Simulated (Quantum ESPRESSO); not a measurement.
# Angle-resolved view of monolayer GaS, part 7 of 8

How far below the vacuum do the levels of monolayer GaS lie, and where along the normal do they sit?

Quantum ESPRESSO 7.5; DFT, PBEsol, plane waves, ultrasoft GBRV pseudopotentials, scalar-relativistic (the session's first sound run).

So far. Step 2 (The crystal that the slab is cut from: self-consistent …): At this level the gap is 1.47 eV on the k-mesh of the self-consistent run, which can miss the band edges.

### Step 8. Bands by layer (continued)

Peaks of A(k,E) at the labelled points: for each region the eleven nearest the zero at most, each over 6 % of that point's highest, and the highest may be left out; weight and spread sum the levels within three half widths or 0.3 eV, so near peaks share levels. Peaks of the spectral function, the first 40 of 71 rows:

```
point  weight on  E (eV)  A (1/eV)  weight near the peak  rms spread of levels (eV)
    K      total   -5.83     2.164                     1                          0
    K      total   -4.29     2.403                     2                       0.21
    K      total   -3.89     2.415                     2                       0.21
    K      total   -2.27     2.318                     1                          0
    K      total   -1.55     3.201                     2                      0.092
    K      total   -1.49     3.185                     2                      0.092
    K      total    2.65     2.169                     1                          0
    K      total    3.95     2.219                     1                          0
    K      total    4.97     2.258                     1                          0
    K        top   -5.83     0.983                 0.455                          0
    K        top   -4.29     1.021                 0.882                       0.21
    K        top   -3.89       1.1                 0.882                       0.21
    K        top   -2.27     0.893                 0.386                          0
    K        top   -1.59     1.192                 0.667                      0.087
    K        top    2.65     0.484                  0.22                          0
    K        top    3.95     0.766                 0.349                          0
    K        top    4.97     0.493                 0.209                          0
    K     middle   -5.83     0.198                  0.09                          0
    K     middle   -4.31     0.362                 0.235                      0.198
    K     middle   -3.89     0.215                 0.235                      0.198
    K     middle   -2.27     0.532                 0.227                          0
    K     middle   -1.43     1.296                 0.665                      0.068
    K     middle    2.65     1.201                  0.56                          0
    K     middle    3.95     0.687                 0.302                          0
    K     middle    4.97     1.272                 0.582                          0
    Γ      total   -6.11     2.137                     1                          0
    Γ      total   -3.33     2.167                     1                          0
    Γ      total   -0.85     7.643                     4                      0.053
    Γ      total   -0.13      2.48                     1                          0
    Γ      total    2.53     2.223                     1                          0
    Γ      total    3.51     2.244                     1                          0
    Γ      total    5.25     4.601                     2                          0
    Γ        top   -6.11     0.455                 0.211                          0
    Γ        top   -3.33     0.894                 0.413                          0
    Γ        top   -0.85     3.658                  1.92                      0.053
    Γ        top   -0.13     0.962                 0.372                          0
    Γ        top    2.53     0.967                 0.436                          0
    Γ        top    3.51      0.99                 0.444                          0
    Γ        top    5.25     1.484                 0.643                          0
    Γ     middle   -6.11     1.227                 0.578                          0
```

States with weight above 0.08 nearest the zero at K of the zone, within the window kept, -6.4 to 5.5 eV (levels that the program groups as degenerate share a row):

```
E (eV)  weight, total  weight, top  weight, middle
 -5.83           1.00         0.46            0.09
 -4.30           1.00         0.42            0.16
 -3.88           1.00         0.46            0.08
 -2.28           1.00         0.39            0.23
 -1.60           1.00         0.45            0.11
 -1.42           1.00         0.22            0.56
  2.65           1.00         0.22            0.56
  3.96           1.00         0.35            0.30
  4.98           1.00         0.21            0.58
```

States with weight above 0.08 nearest the zero at Γ of the zone, within the window kept, -6.4 to 5.5 eV (levels that the program groups as degenerate share a row):

```
E (eV)  weight, total  weight, top  weight, middle
 -6.11           1.00         0.21            0.58
 -3.32           1.00         0.41            0.17
 -0.91           2.00         0.95            0.10
 -0.80           2.00         0.97            0.06
 -0.11           1.00         0.37            0.26
  2.53           1.00         0.44            0.13
  3.52           1.00         0.44            0.11
  5.26           2.00         0.64            0.71
```

States with weight above 0.08 nearest the zero at M of the zone, within the window kept, -6.4 to 5.5 eV (levels that the program groups as degenerate share a row):

```
E (eV)  weight, total  weight, top  weight, middle
 -6.10           1.00         0.46            0.09
 -3.14           1.00         0.31            0.37
 -2.24           1.00         0.45            0.10
 -2.00           1.00         0.47            0.06
 -1.87           1.00         0.44            0.12
 -1.26           1.00         0.28            0.45
  2.40           1.00         0.32            0.37
  2.74           1.00         0.41            0.17
  4.54           1.00         0.37            0.26
  4.78           1.00         0.35            0.29
```

### Step 9. With spin–orbit coupling: self-consistent run

This step: DFT, PBEsol, plane waves, norm-conserving PseudoDojo pseudopotentials, with spin-orbit coupling (Quantum ESPRESSO 7.5).

Spin–orbit coupling splits and shifts levels of heavy atoms, so the bands are solved again with spinors.

Input file scf.in:

```
&control
  calculation = 'scf'
  prefix = 'pes'
  outdir = './tmp'
  pseudo_dir = './pp'
  tprnfor = .true.
/
&system
  ibrav = 0
  nat = 4
  ntyp = 2
  ecutwfc = 80.0
  ecutrho = 320.0
  occupations = 'smearing'
  nbnd = 54
  smearing = 'fd'
  degauss = 0.00147
  noncolin = .true.
  lspinorb = .true.
/
&electrons
  conv_thr = 2.4e-08
  mixing_beta = 0.3
  electron_maxstep = 120
  mixing_mode = 'local-TF'
/
ATOMIC_SPECIES
S 32.0600 S.upf
Ga 69.7230 Ga.upf
CELL_PARAMETERS angstrom
 3.584999900 0.000000000 0.000000000
 -1.792499950 3.104699540 0.000000000
 0.000000000 0.000000000 19.650001070
ATOMIC_POSITIONS crystal
S 0.666666670 0.333333330 0.616359100
Ga 0.333333330 0.666666670 0.561676100
Ga 0.333333330 0.666666670 0.438323900
S 0.666666670 0.333333330 0.383640900
K_POINTS automatic
12 12 1 0 0 0
```

Run with:

```console
OMP_NUM_THREADS=1 mpirun -n 4 pw.x -nk 4 -in scf.in > scf.out
```

Log:

```text
[banner, memory and clock lines left out]
Program PWSCF v.7.5 starts

          URL

     Message from routine setup:
     using ibrav=0 with symmetry is DISCOURAGED, use correct ibrav instead

     G-vector sticks info

     bravais-lattice index     =            0
     lattice parameter (alat)  =       6.7747  a.u.
     unit-cell volume          =    1475.9373 (a.u.)^3
     number of atoms/cell      =            4
     number of atomic types    =            2
     number of electrons       =        38.00
     number of Kohn-Sham states=           54
     kinetic-energy cutoff     =      80.0000  Ry
     charge density cutoff     =     320.0000  Ry
     scf convergence threshold =      2.4E-08
     mixing beta               =       0.3000
     number of iterations used =            8  local-TF  mixing
     Exchange-correlation= PBESOL
                           (   1   4  10   8   0   0   0)
     Non magnetic calculation with spin-orbit

     celldm(1)=   6.774668  celldm(2)=   0.000000  celldm(3)=   0.000000
     celldm(4)=   0.000000  celldm(5)=   0.000000  celldm(6)=   0.000000

     crystal axes: (cart. coord. in units of alat)
               a(1) = (   1.000000   0.000000   0.000000 )
               a(2) = (  -0.500000   0.866025   0.000000 )
               a(3) = (   0.000000   0.000000   5.481172 )

     reciprocal axes: (cart. coord. in units 2 pi/alat)
               b(1) = (  1.000000  0.577351 -0.000000 )
               b(2) = (  0.000000  1.154701  0.000000 )
               b(3) = (  0.000000 -0.000000  0.182443 )

     PseudoPot. # 1 for S  read from file:
     ./pp/S.upf
     Pseudo is Norm-conserving + core correction, Zval =  6.0
     Generated using ONCVPSP code by D. R. Hamann
     Using radial grid of 1146 points, 10 beta functions with:
                l(1) =   0
                l(2) =   0
                l(3) =   1
                l(4) =   1
                l(5) =   1
                l(6) =   1
                l(7) =   2
                l(8) =   2
                l(9) =   2
               l(10) =   2

     PseudoPot. # 2 for Ga read from file:
     ./pp/Ga.upf
     Pseudo is Norm-conserving + core correction, Zval = 13.0
     Generated using ONCVPSP code by D. R. Hamann
     Using radial grid of 1902 points, 10 beta functions with:
                l(1) =   0
                l(2) =   0
                l(3) =   1
                l(4) =   1
                l(5) =   1
                l(6) =   1
                l(7) =   2
                l(8) =   2
                l(9) =   2
               l(10) =   2

     atomic species   valence    mass     pseudopotential
     S                 6.00    32.06000     S ( 1.00)
     Ga               13.00    69.72300     Ga( 1.00)

     12 Sym. Ops. (no inversion) found

   Cartesian axes

     site n.     atom                  positions (alat units)
         1        S      tau(   1) = (   0.5000000   0.2886750   3.3783702  )
         2        Ga     tau(   2) = (  -0.0000000   0.5773500   3.0786433  )
         3        Ga     tau(   3) = (  -0.0000000   0.5773500   2.4025287  )
         4        S      tau(   4) = (   0.5000000   0.2886750   2.1028018  )

     number of k points=    19  Fermi-Dirac smearing, width (Ry)=  0.0015
                       cart. coord. in units 2pi/alat
        k(    1) = (   0.0000000   0.0000000   0.0000000), wk =   0.0069444
        k(    2) = (   0.0000000   0.0962251   0.0000000), wk =   0.0416667
        k(    3) = (   0.0000000   0.1924502   0.0000000), wk =   0.0416667
        k(    4) = (   0.0000000   0.2886753   0.0000000), wk =   0.0416667
        k(    5) = (   0.0000000   0.3849004   0.0000000), wk =   0.0416667
        k(    6) = (   0.0000000   0.4811254   0.0000000), wk =   0.0416667
        k(    7) = (   0.0000000  -0.5773505   0.0000000), wk =   0.0208333
        k(    8) = (   0.0833333   0.1443376   0.0000000), wk =   0.0416667
        k(    9) = (   0.0833333   0.2405627   0.0000000), wk =   0.0833333
        k(   10) = (   0.0833333   0.3367878   0.0000000), wk =   0.0833333
        k(   11) = (   0.0833333   0.4330129   0.0000000), wk =   0.0833333
        k(   12) = (   0.0833333   0.5292380   0.0000000), wk =   0.0833333
        k(   13) = (   0.1666667   0.2886753   0.0000000), wk =   0.0416667
        k(   14) = (   0.1666667   0.3849004   0.0000000), wk =   0.0833333
        k(   15) = (   0.1666667   0.4811254   0.0000000), wk =   0.0833333
        k(   16) = (   0.1666667   0.5773505   0.0000000), wk =   0.0416667
        k(   17) = (   0.2500000   0.4330129   0.0000000), wk =   0.0416667
        k(   18) = (   0.2500000   0.5292380   0.0000000), wk =   0.0833333
        k(   19) = (   0.3333333   0.5773505   0.0000000), wk =   0.0138889

     Dense  grid:   142741 G-vectors     FFT dimensions: (  40,  40, 216)

     Initial potential from superposition of free atoms

     starting charge      37.9950, renormalised to      38.0000

     negative rho (up, down):  1.126E-05 0.000E+00
     Starting wfcs are   52 randomized atomic wfcs +    2 random wfcs

     per-process dynamical memory:   361.0 Mb

     Self-consistent Calculation

     iteration #  1     ecut=    80.00 Ry     beta= 0.30
     Davidson diagonalization with overlap
     ethr =  1.00E-02,  avg # of iterations =  5.4

     Threshold (ethr) on eigenvalues was too large:
     Diagonalizing with lowered threshold

     Davidson diagonalization with overlap
     ethr =  3.28E-04,  avg # of iterations =  3.5

     total energy              =    -349.62894621 Ry
     estimated scf accuracy    <       0.12406848 Ry

     iteration #  2     ecut=    80.00 Ry     beta= 0.30
     Davidson diagonalization with overlap
     ethr =  3.26E-04,  avg # of iterations =  1.1

     total energy              =    -349.59980648 Ry
     estimated scf accuracy    <       0.06921962 Ry

     iteration #  3     ecut=    80.00 Ry     beta= 0.30
     Davidson diagonalization with overlap
     ethr =  1.82E-04,  avg # of iterations =  6.5

     total energy              =    -349.61024943 Ry
     estimated scf accuracy    <       0.00219243 Ry

     iteration #  4     ecut=    80.00 Ry     beta= 0.30
     Davidson diagonalization with overlap
     ethr =  5.77E-06,  avg # of iterations = 10.8

     total energy              =    -349.61051251 Ry
     estimated scf accuracy    <       0.00069443 Ry

     iteration #  5     ecut=    80.00 Ry     beta= 0.30
     Davidson diagonalization with overlap
     ethr =  1.83E-06,  avg # of iterations =  3.8

     total energy              =    -349.61050205 Ry
     estimated scf accuracy    <       0.00027972 Ry

     iteration #  6     ecut=    80.00 Ry     beta= 0.30
     Davidson diagonalization with overlap
     ethr =  7.36E-07,  avg # of iterations =  4.3

     total energy              =    -349.61044982 Ry
     estimated scf accuracy    <       0.00016802 Ry

     iteration #  7     ecut=    80.00 Ry     beta= 0.30
     Davidson diagonalization with overlap
     ethr =  4.42E-07,  avg # of iterations =  6.1

     total energy              =    -349.61046113 Ry
     estimated scf accuracy    <       0.00008060 Ry

     iteration #  8     ecut=    80.00 Ry     beta= 0.30
     Davidson diagonalization with overlap
     ethr =  2.12E-07,  avg # of iterations =  2.4

     total energy              =    -349.61046621 Ry
     estimated scf accuracy    <       0.00004595 Ry

     iteration #  9     ecut=    80.00 Ry     beta= 0.30
     Davidson diagonalization with overlap
     ethr =  1.21E-07,  avg # of iterations =  4.3

     negative rho (up, down):  1.484E-06 0.000E+00

     total energy              =    -349.61048741 Ry
     estimated scf accuracy    <       0.00002623 Ry

     iteration # 10     ecut=    80.00 Ry     beta= 0.30
     Davidson diagonalization with overlap
     ethr =  6.90E-08,  avg # of iterations =  6.4

     negative rho (up, down):  3.864E-06 0.000E+00

     total energy              =    -349.61049131 Ry
     estimated scf accuracy    <       0.00000256 Ry

     iteration # 11     ecut=    80.00 Ry     beta= 0.30
     Davidson diagonalization with overlap
     ethr =  6.73E-09,  avg # of iterations =  3.8

     negative rho (up, down):  1.810E-07 0.000E+00

     total energy              =    -349.61049280 Ry
     estimated scf accuracy    <       0.00000075 Ry

     iteration # 12     ecut=    80.00 Ry     beta= 0.30
     Davidson diagonalization with overlap
     ethr =  1.96E-09,  avg # of iterations =  5.2

     negative rho (up, down):  5.195E-08 0.000E+00

     total energy              =    -349.61049295 Ry
     estimated scf accuracy    <       0.00000017 Ry

     iteration # 13     ecut=    80.00 Ry     beta= 0.30
     Davidson diagonalization with overlap
     ethr =  4.50E-10,  avg # of iterations =  1.9

     negative rho (up, down):  1.086E-07 0.000E+00

     total energy              =    -349.61049305 Ry
     estimated scf accuracy    <       0.00000008 Ry

     iteration # 14     ecut=    80.00 Ry     beta= 0.30
     Davidson diagonalization with overlap
     ethr =  2.05E-10,  avg # of iterations =  3.0

     End of self-consistent calculation

          k = 0.0000 0.0000 0.0000 ( 17925 PWs)   bands (ev):

   -15.8288 -15.8288 -15.7634 -15.7634 -15.7505 -15.7505 -15.7456 -15.7456
   -15.3414 -15.3414 -15.3357 -15.3357 -15.3227 -15.3227 -15.2848 -15.2848
   -15.2585 -15.2585 -15.1669 -15.1669 -14.8286 -14.8286 -14.4823 -14.4823
    -7.4836  -7.4836  -4.6842  -4.6842  -2.3055  -2.3055  -2.2328  -2.2328
    -2.2010  -2.2010  -2.1271  -2.1271  -1.4819  -1.4819   1.1722   1.1722
     2.1568   2.1568   3.8209   3.8209   3.9562   3.9562   4.4826   4.4829
     4.5306   4.5306   5.0668   5.0668   5.1854   5.1854

          k = 0.0000 0.0962 0.0000 ( 17909 PWs)   bands (ev):

   -15.8383 -15.8383 -15.7692 -15.7692 -15.7625 -15.7625 -15.7354 -15.7354
   -15.3992 -15.3992 -15.3303 -15.3303 -15.3223 -15.3223 -15.2562 -15.2562
   -15.2509 -15.2509 -15.1659 -15.1659 -14.7274 -14.7274 -14.4010 -14.4010
    -7.4305  -7.4305  -4.6768  -4.6768  -2.7968  -2.7968  -2.6614  -2.6614
    -2.3832  -2.3832  -2.2637  -2.2637  -1.4112  -1.4112   1.5927   1.5927
     2.5471   2.5471   3.5460   3.5460   4.0388   4.0388   4.5573   4.5573
     4.5986   4.5990   4.9705   4.9705   5.3554   5.3554

          k = 0.0000 0.1925 0.0000 ( 17881 PWs)   bands (ev):

   -15.8619 -15.8619 -15.7888 -15.7888 -15.7701 -15.7701 -15.7329 -15.7329
   -15.4400 -15.4400 -15.3488 -15.3488 -15.3223 -15.3223 -15.2487 -15.2487
   -15.2233 -15.2233 -15.1566 -15.1566 -14.4574 -14.4574 -14.1695 -14.1695
    -7.3065  -7.3065  -4.8045  -4.8045  -3.7933  -3.7933  -3.4821  -3.4821
[...]
4.8835   4.8835   5.0773   5.0773   5.8991   5.8991

          k = 0.0000 0.2887 0.0000 ( 17821 PWs)   bands (ev):

[...]
5.3443   5.3444   5.3918   5.3918   6.3361   6.3361

          k = 0.0000 0.3849 0.0000 ( 17817 PWs)   bands (ev):

[...]
5.9438   5.9438   5.9546   5.9546   6.9255   6.9255

          k = 0.0000 0.4811 0.0000 ( 17820 PWs)   bands (ev):

[...]
6.3379   6.3379   6.8331   6.8331   7.1552   7.1552

          k = 0.0000-0.5774 0.0000 ( 17830 PWs)   bands (ev):

[...]
6.4619   6.4619   7.1692   7.1692   7.7668   7.7669

          k = 0.0833 0.1443 0.0000 ( 17883 PWs)   bands (ev):

[...]
4.8029   4.8085   5.0266   5.0434   5.5247   5.5301

          k = 0.0833 0.2406 0.0000 ( 17840 PWs)   bands (ev):

[...]
5.2321   5.2366   5.2471   5.2500   5.7099   5.7359

          k = 0.0833 0.3368 0.0000 ( 17839 PWs)   bands (ev):

[...]
5.5748   5.5806   5.8457   5.8480   6.4337   6.4528

          k = 0.0833 0.4330 0.0000 ( 17819 PWs)   bands (ev):

[...]
6.3402   6.3486   6.4188   6.4204   6.7913   6.8184

          k = 0.0833 0.5292 0.0000 ( 17816 PWs)   bands (ev):

[...]
6.6162   6.6231   6.6752   6.6969   7.4208   7.4219

          k = 0.1667 0.2887 0.0000 ( 17851 PWs)   bands (ev):

[...]
5.0302   5.0376   5.7209   5.7244   5.9782   5.9974

          k = 0.1667 0.3849 0.0000 ( 17836 PWs)   bands (ev):

[...]
5.6183   5.6507   6.3812   6.3874   6.6115   6.6193

          k = 0.1667 0.4811 0.0000 ( 17817 PWs)   bands (ev):

[...]
6.0412   6.0501   6.9054   6.9078   7.0441   7.0446

          k = 0.1667 0.5774 0.0000 ( 17806 PWs)   bands (ev):

[...]
5.9722   5.9908   6.9100   6.9110   8.0280   8.0415

          k = 0.2500 0.4330 0.0000 ( 17828 PWs)   bands (ev):

[...]
6.0646   6.1250   6.5122   6.5337   6.7989   6.8197

          k = 0.2500 0.5292 0.0000 ( 17824 PWs)   bands (ev):

[...]
-3.8761  -3.8621  -3.0260  -3.0122  -2.6311  -2.6186   1.4273   1.4458
     2.4881   2.5138   3.5385   3.5802   4.4777   4.5185   5.2947   5.3173
     6.1502   6.1579   7.1912   7.1925   7.3633   7.3922

          k = 0.3333 0.5774 0.0000 ( 17790 PWs)   bands (ev):

   -15.9550 -15.9252 -15.9018 -15.8751 -15.7823 -15.7437 -15.7182 -15.7159
   -15.5462 -15.4192 -15.4100 -15.3863 -15.3098 -15.2621 -15.2413 -15.2329
   -15.2262 -15.2098 -15.1067 -15.1017 -12.8022 -12.7885 -12.6866 -12.6805
    -8.0963  -8.0814  -7.2038  -7.1807  -5.6722  -5.6611  -5.2450  -5.2438
    -3.6539  -3.6328  -2.9721  -2.9576  -2.8075  -2.7880   1.2615   1.2805
     2.5777   2.6044   3.5864   3.6280   4.3765   4.4230   5.8958   5.9315
     6.7467   6.7685   7.3212   7.3422   7.3506   8.0931

     the Fermi energy is    -0.8749 ev

!    total energy              =    -349.61049306 Ry
     estimated scf accuracy    <          5.3E-09 Ry
     smearing contrib. (-TS)   =      -0.00000000 Ry
     internal energy E=F+TS    =    -349.61049306 Ry

     The total energy is F=E-TS. E is the sum of the following terms:
     one-electron contribution =   -1531.01524478 Ry
     hartree contribution      =     782.74890107 Ry
     xc contribution           =     -95.41665917 Ry
     ewald contribution        =     494.07250981 Ry

     convergence has been achieved in  14 iterations

     Forces acting on atoms (cartesian axes, Ry/au):

     atom    1 type  1   force =     0.00000000    0.00000000    0.00195266
     atom    2 type  2   force =     0.00000000    0.00000000    0.00211320
     atom    3 type  2   force =     0.00000000   -0.00000000   -0.00211320
     atom    4 type  1   force =     0.00000000    0.00000000   -0.00195266

     Total force =     0.004069     Total SCF correction =     0.000593
     SCF correction compared to forces is large: reduce conv_thr to get better values

     XML data file, charge density, pseudopotentials, collected wavefunctions

                                        0.00s GPU  (     457 calls)
```

Elapsed: 3.3 min, on 4 MPI ranks of Intel Xeon 6975P-C (Granite Rapids), shared host; 13 min of CPU time.

This step gave:

* free energy: -4756.6931 eV
* Fermi energy: -0.8749 eV
* gap on the k-mesh: 2.407 eV

[end of part 7 of 8]

[Logs are printed without paths, hosts, clocks, repeated set-up lines and the standing remarks that a program may print on its own settings, such as how far it seeks lower states.]

[Hosts, paths, dates, database ids (printed as entryN), source tags and the programs' standing remarks are cut or masked in the printed files.]

[Maps of the electrostatic potential energy from the unnamed code leave out the sawtooth potential of an applied field or a dipole correction, so their vacuum need not be flat; work functions include it.]
